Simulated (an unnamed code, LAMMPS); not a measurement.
**What do other settings change for glassy 46SiO2-16Al2O3-16BaO-16Li2O-5Sc2O3 (mol %) (121 atoms)?**

Density of this cell: 3.26 g/cm³. The cell holds 121 atoms: 17 Si, 12 Al, 6 Ba, 12 Li, 4 Sc and 70 O. Its edges and angles: a = 11.530 Å, b = 11.530 Å, c = 11.530 Å, α = 90.0°, β = 90.0°, γ = 90.0°. 121 atoms (17 Si, 12 Al, 6 Ba, 12 Li, 4 Sc, 70 O) placed at random at 3.16 g/cm³, melted at 4000 K for 10 ps at fixed volume with the Morse and Coulomb pair potential with partial charges (Pedone, Malavasi, Menziani, Cormack and Segre, J. Phys. Chem. B 110, 11780 (2006)). Quenched from 4000 K to 300 K at 300 K/ps and fixed volume, held 10 ps at zero pressure, then minimised at fixed cell.

Geometry: as in the input.

Reference run: Kohn-Sham DFT, PBE, PAW (set soft_2), plane waves (unnamed code), cutoff 420 eV, Γ point, fixed occupations.

| Quantity | Value |
| --- | --- |
| r.m.s. force component | 0.8993 eV/Å |
| pressure | 5.577 GPa |
| gap (highest filled to lowest empty level) | 3.503 eV |
| SCF cycles | 10 |
| time | 37 s on 4 threads of Arm Neoverse V2, shared host |

**Question.** The same geometry is run again with each of these changes. How far do the results move, and how long does each run take?
- cutoff 500 eV
- dispersion D4
- functional r2SCAN (500 eV)
- k-mesh 2×2×2

Each row is set against the plane-wave reference (Kohn-Sham DFT, PBE, PAW (set soft_2), plane waves; r.m.s. force component 0.899 eV/Å). Energies are set beside the reference only for runs with its functional, potentials and electron count. The program adds a Pulay correction for the finite basis to its stress, so pressure follows the cutoff otherwise than in a code without one. Times are for 4 threads of Arm Neoverse V2, shared host. The reference's time includes grids, which some other runs skip.

| run | Δ force, r.m.s. (meV/Å) | share of r.m.s. force (%) | Δ energy (meV/atom) | Δ pressure (GPa) | Δ gap (eV) | cycles | time | host memory (GiB) |
| --- | --- | --- | --- | --- | --- | --- | --- | --- |
| reference | - | - | - | - | - | 10 | 37 s | 2.3 |
| cutoff 500 eV | 0.518 | 0.0576 | -2.86 | 0.0126 | 6.0e-4 | 10 | 47 s | 2.9 |
| dispersion D4 | 13.3 | 1.48 | - | -2.20 | 0 | 10 | 37 s | 2.3 |
| functional r2SCAN (500 eV) | 142 | 15.8 | - | -4.12 | 0.477 | 10 | 82 s | 4.8 |
| k-mesh 2×2×2 | 2.94 | 0.327 | -0.538 | 0.0019 | -8.0e-4 | 10 | 6 min | 5.8 |

Among the changes of functional, dispersion, potentials or spin set against this reference, functional r2SCAN (500 eV) moves the forces most, by 142 meV/Å r.m.s. (16 %). Among numerical settings the force difference runs from 0.52 meV/Å (cutoff 500 eV) to 2.9 meV/Å (k-mesh 2×2×2). 

[Hosts, paths, dates, database ids (printed as entryN), source tags and the programs' standing remarks are cut or masked in the printed files.]
